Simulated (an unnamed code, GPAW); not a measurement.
# Accuracy in the optics of MoSeS (model structure)

How far do the settings move the optical read-outs of MoSeS (model structure)? The cell was made here by substitution or stacking, whether or not such a phase is known. The cell is first relaxed with the unnamed code.

Program: GPAW 26.7.0. Level of theory: DFT, RPBE, plane-wave PAW (GPAW data sets), scalar-relativistic, RPA, optical limit. Results are calculated unless marked as measured.

### 1. Set-up

The cell holds 3 atoms: 1 Mo, 1 Se and 1 S. Its edges and angles: a = 3.188 Å, b = 3.188 Å, c = 30.127 Å, α = 90.0°, β = 90.0°, γ = 120.0°. All W replaced by Mo in a single layer of WSeS. Vacuum lies along c. The height across the vacuum is the one that the program set for its solve, not the one typed.

### 2. Relaxation

Spectra hang on bond lengths, so the cell is first brought to its minimum.

This step: DFT, RPBE, plane-wave PAW, default files, scalar-relativistic, relaxation (unnamed code).

input.yaml reads:

```yaml
crystal:
  lattice:
    - [3.1876830232, 0.0, 0.0]
    - [-1.5938415116, 2.7606144773, 0.0]
    - [0.0, 0.0, 19.22355968]
  atoms:
    - { symbol: Mo, position: [0.0, 0.0, 0.49562623] }
    - { symbol: Se, position: [0.3333333333, 0.6666666667, 0.58228409] }
    - { symbol: S, position: [0.3333333333, 0.6666666667, 0.41771591] }
  periodic: [true, true, false]
kpoints:
  mp_grid: { grid: [8, 8, 1] }
scf:
  occupations: { method: fermi_dirac, width: 0.05 }
hamiltonian:
  xc: rpbe
output:
  forces: true
  stress: true
relax:
  f_tol: 0.02
  max_steps: 50
  cell: {}
```

Command:

```
$ dft run input.yaml --threads 1 --pin off --max-ram 4096MiB --backend cpu --events-out ev --progress --plain --runs-dir out
```

Numbers of over 12 decimals in the logs are rounded to 6 here.

The program printed:

```text
[...]
F+E_penalty+E_count = -11345.98809625 eV   max|allowed force component| = 3.149e-3 eV/Å   (the final SCF, on the basis selected at the relaxed cell)
  cell:  # Å, volume = 280.4033 Å³
    - [3.278288, 3.3530446267542585e-18, 0]
    - [-1.639144, 2.839080, 0]
    - [0, 0, 30.127172]
  atoms:
    - { symbol: Mo, position: [-2.475741970292231e-17, 3.700743415524895e-17, 0.316168] }
    - { symbol: Se, position: [0.333333, 0.666667, 0.372771] }
    - { symbol: S, position: [0.333333, 0.666667, 0.265391] }
[key lines of the parts left out:]
SCF converged after 9 iterations
Free energy (F): -11345.988096 eV
Fermi energy:    -4.759420 eV
P = ½ c Tr σ = -0.0132 N/m
```

It took 28 s on 1 thread of Arm Neoverse V2, shared host; peak memory 0.45 GiB.

With the open boundary the program solves in a cell lengthened to 30.1 Å along the normal; volumes below are of that cell.

The steps of the relaxation:

```
step  energy less that of the first step (eV)  largest force component (eV/Å)  volume (Å³)
   1                                   0.0000                          1.2814       265.12
   2                                  -0.1327                          0.6129       280.25
   3                                  -0.1452                          0.1067       282.55
   4                                  -0.1466                          0.0891       279.66
   5                                  -0.1468                          0.0030       280.40
  6*                                  -0.1473                          0.0031       280.40
```

Relaxation steps marked * repeat the geometry before them on a plane-wave basis chosen anew for their cell, so energy and pressure can jump there.

The run keeps the 6 symmetry operations that it works with, so distortions that break them were not tested.

```
cell as run  before  after  change
      a (Å)   3.188  3.278  +2.8 %
      b (Å)   3.188  3.278  +2.8 %
```

The atoms that moved most (Å, along periodic axes as changes of fractional coordinates times the final cell, across vacuum about the mean position):

```
atom     dx     dy      dz  length
 Se2  0.000  0.000   0.037   0.037
  S3  0.000  0.000  -0.035   0.035
```

Final coordinates:

```
Mo Se S
1.0
     3.27829    0.00000    0.00000
    -1.63914    2.83908    0.00000
     0.00000    0.00000   30.12717
Mo Se S
1 1 1
Direct
  0.00000 0.00000 0.31617
  0.33333 0.66667 0.37277
  0.33333 0.66667 0.26539
```

The relaxation ends with a largest force component of 0.0031 eV/Å.

### 3. Ground state

The self-consistent density comes first; it also tells whether there is a gap, which decides the occupations and the need for a Drude term.

This step: DFT, RPBE, plane-wave PAW (GPAW data sets), scalar-relativistic, ground state (GPAW 26.7.0).

The cell differs from the one that the last finished run ended in (c 30.127 → 19.224 Å).

gs.py reads:

```python
from ase import Atoms
from ase.dft.bandgap import bandgap
from gpaw import GPAW, PW, FermiDirac

atoms = Atoms(['Mo', 'Se', 'S'],
              cell=[[3.278287646403, 0.000000000000, 0.000000000000],
                    [-1.639143823201, 2.839080382698, 0.000000000000],
                    [0.000000000000, 0.000000000000, 19.223559680000]],
              scaled_positions=[[1.000000000000, 0.000000000000, 0.495434012000],
                                [0.333333333333, 0.666666666667, 0.584143424700],
                                [0.333333333333, 0.666666666667, 0.415856575300]],
              pbc=[True, True, False])
atoms.calc = GPAW(mode=PW(400), xc='RPBE', kpts={'size': (8, 8, 1), 'gamma': True},
                  occupations=FermiDirac(0.05), maxiter=150, txt='gs.txt')
print('energy (eV)', atoms.get_potential_energy())
print('Fermi level (eV)', atoms.calc.get_fermi_level())
print('valence electrons', atoms.calc.get_number_of_electrons())
print('gap (eV)', bandgap(atoms.calc, output=None)[0])
print('direct gap (eV)', bandgap(atoms.calc, direct=True, output=None)[0])
atoms.calc.write('gs.gpw')
```

Command:

```
$ OMP_NUM_THREADS=1 python gs.py
```

The program printed:

```text
__  _  _
 | _ |_)|_||  |
 |__||  | ||/\| - 26.7.0

Versions:
  Python: 3.12.14
  ASE:    3.29.0
  Numpy:  2.5.5
  Scipy:  1.18.1
  Libxc:  7.0.0

Input parameters:
  mode=PW(ecut=400.0),
  kpts=MonkhorstPack(size=(8, 8, 1), gamma=True),
  maxiter=150,
  occupations=Occupations(name='fermi-dirac', width=0.05, fixmagmom=False),
  xc=XC(name='RPBE')

Diagonalizing LCAO Hamiltonian
Converting LCAO to pw mode

         Se

[...]
|         18 |         4.026 |     0.000 |
|         19 |         4.447 |     0.000 |

Gap: 1.576 eV
Transition (v -> c):
  (s=0, k=0, n=12, [0.00, 0.00, 0.00]) -> (s=0, k=6, n=13, [0.38, 0.38, 0.00])
Direct/indirect transitions are different
Direct gap: 1.730 eV
Transition at: (s=0, k=6, n=12, [0.38, 0.38, 0.00])
vacuum-level: 4.265  # V

--- standard output ---
energy (eV) -19.921505
Fermi level (eV) -0.512620
valence electrons 26.0
gap (eV) 1.575574
direct gap (eV) 1.729808
[key lines of the parts left out:]
Converged in 12 steps
Free energy:     -19.921505
dipole moment: (-9.951563, -8.405550, 0.054635)  # |e|*Ang
```

This step gave:

| Quantity | Value |
| --- | --- |
| energy | -19.92 eV |
| Fermi energy | -0.5126 eV |
| gap on the k-mesh | 1.576 eV |
| direct gap on the mesh | 1.730 eV |
| electrons | 26 |

There is a gap, 1.58 eV on this mesh (points off the mesh can give less), so no carriers' term is needed.

### 4. Bands for the response

The response needs many more empty bands than the density does.

This step: DFT, RPBE, plane-wave PAW (GPAW data sets), scalar-relativistic, bands at fixed density (GPAW 26.7.0).

nscf.py reads:

```python
from ase.dft.bandgap import bandgap
from gpaw import GPAW, FermiDirac

calc = GPAW('gs.gpw').fixed_density(kpts={'size': (24, 24, 1), 'gamma': True}, nbands=52, convergence={'bands': 46},
                                    occupations=FermiDirac(0.001), txt='nscf.txt')
print('gap (eV)', bandgap(calc, output=None)[0])
print('direct gap (eV)', bandgap(calc, direct=True, output=None)[0])
print('top band over the Fermi level (eV)', min(calc.get_eigenvalues(kpt=k)[45] for k in range(len(calc.get_ibz_k_points()))) - calc.get_fermi_level())
calc.write('full.gpw', mode='all')
```

Command:

```
$ OMP_NUM_THREADS=1 python nscf.py
```

The program printed:

```text
Diagonalizing LCAO Hamiltonian
Converting LCAO to pw mode
convergence criteria:
- Maximum integral of absolute [eigenst]ate change: 4e-08 eV^2 / valence electron
maximum number of iterations: 150

SCF iterations
|iter     |      energy | eigst |  dens |
|iter:   1||             | +3.34 |       |
|iter:   2||             | +2.03 |       |
|iter:   3||             | +1.13 |       |
[...]
|iter:  14||             | -6.83 |       |
|iter:  15||             | -7.19 |       |
|iter:  16||             | -7.52c|       |
SCF steps: 16
  __  _  _
 | _ |_)|_||  |
 |__||  | ||/\| - 26.7.0

Versions:
  Python: 3.12.14
  ASE:    3.29.0
  Numpy:  2.5.5
  Scipy:  1.18.1
  Libxc:  7.0.0

Input parameters:
  mode=PW(ecut=400.0),
  convergence={'bands': 46},
  gpts=array([16, 16, 90]),
  kpts=MonkhorstPack(size=(24, 24, 1), gamma=True),
  maxiter=150,
  nbands=52,
  occupations=Occupations(name='fermi-dirac', width=0.001, fixmagmom=False),
  parallel={},
  xc=XC(name='RPBE')

--- standard output ---
gap (eV) 1.425817
direct gap (eV) 1.477185
top band over the Fermi level (eV) 17.295313
```

This step gave:

- gap on the k-mesh: 1.426 eV
- direct gap on the mesh: 1.477 eV

### 5. Dielectric function, RPA

Local fields let the induced charge screen the field inside the cell, which as a rule lowers ε, most along directions where the density is uneven.

This step: DFT, RPBE, plane-wave PAW (GPAW data sets), scalar-relativistic, RPA, optical limit (GPAW 26.7.0).

df.py reads:

```python
from gpaw.response.df import DielectricFunction

df = DielectricFunction('full.gpw', frequencies={'type': 'nonlinear', 'domega0': 0.03, 'omega2': 8},
                        ecut=80,
                        eta=0.2,
                        nbands=46,
                        truncation='2D',
                        txt='df.txt')
for direction in ['x', 'z']:
    df.get_polarizability(xc='RPA', direction=direction, filename=f'df_{direction}.csv')
```

Command:

```
$ OMP_NUM_THREADS=1 python df.py
```

The program printed:

```text
Using integrator: PointIntegrator
NonLinearFrequencyDescriptor(from 0.000 to 84.484 eV, 525 points)
Nonperiodic BCs:  [False False  True]
Using integrator: PointIntegrator
NonLinearFrequencyDescriptor(from 0.000 to 84.484 eV, 525 points)
Nonperiodic BCs:  [False False  True]

Calculating chi0 body with:
    Ground state adapter containing:
    Number of spins: 1
    Number of kpoints: 576
    Number of irreducible kpoints: 61
    Number of completely occupied states: 13
    Number of partially occupied states: 13

    Linear response parametrization:
    q_c: [0.0, 0.0, 0.0]
[...]
Calculating chi0 optical extensions with:
    Ground state adapter containing:
    Number of spins: 1
    Number of kpoints: 576
    Number of irreducible kpoints: 61
    Number of completely occupied states: 13
    Number of partially occupied states: 13

    Linear response parametrization:
    Number of frequency points: 525
    Planewave cutoff: 80.0
    Number of bands: 46
    Number of planewaves: 311
    Broadening (eta): 0.2
Integrating chi0 head and wings.

Symmetries of q_c:
    Direct symmetries (Uq -> q): 6
    Indirect symmetries (TUq -> q): 6
In total 12 allowed symmetries.

61 groups of equivalent kpoints. 89.409722% reduction.

Integral kind: spectral function wings
```

This step gave:

```
static polarisability along x : 6.644 Å
strongest absorbance peak     : 2.900 eV
peak absorbance               : 16.99 %
```

Values under the direct gap are tails of Lorentzian lines. Table of absorbance of the free sheet, E ∥ x by photon energy; read off at these points:

```
photon energy (eV)  absorbance of the free sheet, E ∥ x (%)
              0.00                                        0
              0.50                                   0.0513
              1.00                                    0.292
              1.50                                     1.76
              2.00                                     4.40
              2.50                                     11.9
              2.90                                     17.0
              3.00                                     16.4
              3.50                                     15.1
              4.00                                     14.1
              4.50                                     12.0
              5.00                                     11.4
              5.50                                     11.2
              5.92                                     12.4
              6.00                                     12.3
              6.50                                     9.28
              7.00                                     8.13
              7.50                                     5.92
              8.00                                     5.39
              8.50                                     6.98
              9.00                                     7.52
              9.50                                     8.77
             10.00                                     11.3
             10.17                                     11.6
             10.50                                     11.0
             11.00                                     10.7
             11.50                                     10.4
             12.00                                     8.65
             12.50                                     8.85
             13.00                                     8.45
             13.50                                     6.95
             14.00                                     7.14
             14.50                                     6.37
```

### 6. Broadening, 0.5 eV

The broadening is typed; it stands in for lifetimes and for the finite mesh, and it sets peak heights.

df.py, as its differences from that of step 5:

```diff
@@ -4,3 +4,3 @@
                         ecut=80,
-                        eta=0.2,
+                        eta=0.5,
                         nbands=46,
@@ -8,3 +8,3 @@
                         txt='df.txt')
-for direction in ['x', 'z']:
+for direction in ['x']:
     df.get_polarizability(xc='RPA', direction=direction, filename=f'df_{direction}.csv')
```

Command:

```
$ OMP_NUM_THREADS=1 python df.py
```

The program printed:

```text
Using integrator: PointIntegrator
NonLinearFrequencyDescriptor(from 0.000 to 84.484 eV, 525 points)
Nonperiodic BCs:  [False False  True]
Using integrator: PointIntegrator
NonLinearFrequencyDescriptor(from 0.000 to 84.484 eV, 525 points)
Nonperiodic BCs:  [False False  True]

Calculating chi0 body with:
    Ground state adapter containing:
    Number of spins: 1
    Number of kpoints: 576
    Number of irreducible kpoints: 61
    Number of completely occupied states: 13
    Number of partially occupied states: 13

    Linear response parametrization:
    q_c: [0.0, 0.0, 0.0]
[...]
Calculating chi0 optical extensions with:
    Ground state adapter containing:
    Number of spins: 1
    Number of kpoints: 576
    Number of irreducible kpoints: 61
    Number of completely occupied states: 13
    Number of partially occupied states: 13

    Linear response parametrization:
    Number of frequency points: 525
    Planewave cutoff: 80.0
    Number of bands: 46
    Number of planewaves: 311
    Broadening (eta): 0.5
Integrating chi0 head and wings.

Symmetries of q_c:
    Direct symmetries (Uq -> q): 6
    Indirect symmetries (TUq -> q): 6
In total 12 allowed symmetries.

61 groups of equivalent kpoints. 89.409722% reduction.

Integral kind: spectral function wings
```

Numbers from this step:

```
static polarisability along x : 6.495 Å
strongest absorbance peak     : 3.521 eV
peak absorbance               : 13.34 %
```

The runs together. The absorbance of the free sheet by photon energy; read off at these points:

```
photon energy (eV)  base run (%)  broadening, 0.5 eV (%)
              0.00             0                       0
              0.50        0.0513                   0.117
              1.00         0.292                   0.600
              1.50          1.76                    2.01
              2.00          4.40                    4.81
              2.50          11.9                    9.56
              2.90          17.0                    12.6
              3.00          16.4                    13.0
              3.50          15.1                    13.3
              4.00          14.1                    13.0
              4.50          12.0                    12.0
              5.00          11.4                    11.3
              5.50          11.2                    11.1
              5.92          12.4                    11.1
              6.00          12.3                    11.0
              6.50          9.28                    9.51
              7.00          8.13                    8.32
              7.50          5.92                    7.11
              8.00          5.39                    6.62
              8.50          6.98                    7.19
              9.00          7.52                    7.88
              9.50          8.77                    8.94
             10.00          11.3                    10.2
             10.17          11.6                    10.4
             10.38          11.3                    10.5
             10.50          11.0                    10.5
             11.00          10.7                    10.2
             11.50          10.4                    9.83
             12.00          8.65                    8.99
             12.50          8.85                    8.60
             13.00          8.45                    8.18
             13.50          6.95                    7.42
             14.00          7.14                    7.05
             14.50          6.37                    6.59
```

The static polarisability goes from 6.64 to 6.50 Å and the strongest peak, at 2.90 eV before, now lies at 3.52 eV (another peak of like height takes the lead).

(Part 1 of 2 ends here.)

[Machine, clock and banner lines and Python warnings are left out of the logs.]

[Logs are printed without paths, hosts, clocks, repeated set-up lines and the standing remarks that a program may print on its own settings, such as how far it seeks lower states.]

[Hosts, paths, dates, database ids (printed as entryN), source tags and the programs' standing remarks are cut or masked in the printed files.]
